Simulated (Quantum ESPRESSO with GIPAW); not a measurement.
# 19F assignment in YF3 (Waimirite-(Y))

The values are calculated: DFT, PBEsol, plane-wave PAW (pslibrary 1.0.0 recipes), scalar-relativistic, GIPAW shieldings (Quantum ESPRESSO with GIPAW, a patched development version). To turn shieldings into shifts, lines fitted to measured solids are used. 19F: δ = (96.6 − σ) / 1.227, zero at CFCl3, fitted to 12 measured values, from BaF2, BaLiF3, CdF2, InF3, K3YF6, KF, LiF, MgF2 and NaF and others, with a scatter of 6.8 ppm r.m.s. (this compound left out) (CaF2 and ScF3 fall off this line, as semilocal functionals put their cations' empty d or f shells too low, and are left out), on σ without the shape term. Kinds of site that fitted badly were split off after the misses were seen, so the scatter is that of the points kept. Spans are on the shift scale.

```
CELL_PARAMETERS angstrom
6.35370 0.00000 0.00000
0.00000 6.85450 0.00000
0.00000 0.00000 4.39530
ATOMIC_POSITIONS crystal
Y 0.63163 0.75000 0.94008
Y 0.86837 0.25000 0.44008
Y 0.13163 0.75000 0.55992
Y 0.36837 0.25000 0.05992
F 0.16418 0.43679 0.37632
F 0.33582 0.56321 0.87632
F 0.66418 0.06321 0.12368
F 0.83582 0.93679 0.62368
F 0.83582 0.56321 0.62368
F 0.66418 0.43679 0.12368
F 0.33582 0.93679 0.87632
F 0.16418 0.06321 0.37632
F 0.47652 0.75000 0.40867
F 0.02348 0.25000 0.90867
F 0.97652 0.75000 0.09133
F 0.52348 0.25000 0.59133
```

The cell is an entry of the Crystallography Open Database. The coordinates shown are those after relaxation (atoms relaxed).

The F sites:

| site | atom no. | atoms in cell | site symmetry | surroundings | bonds (Å) |
| --- | --- | --- | --- | --- | --- |
| F(1) | 5 | 8 | 1 | bound to Y3 | 2.29 to 2.30 |
| F(2) | 13 | 4 | m | bound to Y3 | 2.28 to 2.54 |

The lines, in order of position:

| line | δ_iso (ppm) | relative area | span (ppm) | skew |
| --- | --- | --- | --- | --- |
| A | -47.1 | 2 | 62.9 | 0.00 |
| B | -55.5 | 1 | 143.4 | 0.28 |

Simulated spectrum: 19F MAS at 40 kHz, 7.05 T (282.5 MHz), lines broadened by 2 ppm; rigid lattice, with dipolar and J couplings left out. Its lines over 1.5 % of the strongest:

| δ (ppm) | area |
| --- | --- |
| -47.1 | 1.00 |
| -55.5 | 0.48 |

Q: Assign the lines to the sites.

A: A is F(1) (bound to Y3); B is F(2) (bound to Y3). The areas settle A and B, whose multiplicities are unique.

Wall times in the study that this comes from, which may hold more runs than are used here (PBEsol), on shared hosts:

| program | run | formula | atoms | k-mesh | cutoff | hardware | wall time |
| --- | --- | --- | --- | --- | --- | --- | --- |
| Quantum ESPRESSO's pw.x | SCF | YF3 | 16 | 2×2×3 | 55 Ry | 4 MPI ranks of Arm Neoverse V1 | 54 s |
| Quantum ESPRESSO's pw.x | relaxation of atoms | YF3 | 16 | 2×2×3 | 50 Ry | 4 MPI ranks of Arm Neoverse V1 | 2.2 min |
| Quantum ESPRESSO | SCF | YF3 | 16 | 2×2×3 | 55 Ry | 4 MPI ranks of Arm Neoverse V1 | 44 s |
| Quantum ESPRESSO's gipaw.x | NMR shieldings | YF3 | 16 | 2×2×3 | 55 Ry | 4 MPI ranks of Arm Neoverse V1 | 2.5 min |
| Quantum ESPRESSO's pw.x | SCF | YOF | 6 | 5×5×5 | 55 Ry | 4 MPI ranks of Arm Neoverse V2 | 44 s |
| Quantum ESPRESSO's gipaw.x | NMR shieldings | YOF | 6 | 5×5×5 | 55 Ry | 4 MPI ranks of Arm Neoverse V2 | 9.4 min |
| Quantum ESPRESSO's pw.x | SCF | YH3O3 | 14 | 3×3×4 | 55 Ry | 4 MPI ranks of Arm Neoverse V2 | 54 s |
| Quantum ESPRESSO's gipaw.x | NMR shieldings | YH3O3 | 14 | 3×3×4 | 55 Ry | 4 MPI ranks of Arm Neoverse V2 | 4.8 min |

Each time is that of one step. Some steps read the files of earlier runs, which need not all be listed here.

[Banner, clock, file and message-heading lines were taken out of the pw.x and gipaw.x logs.]

[Logs are printed without paths, hosts, clocks, repeated set-up lines and the standing remarks that a program may print on its own settings, such as how far it seeks lower states.]

[Hosts, paths, dates, database ids (printed as entryN), source tags and the programs' standing remarks are cut or masked in the printed files.]

[This study's Quantum ESPRESSO runs used a patched development version (8.0dev).]
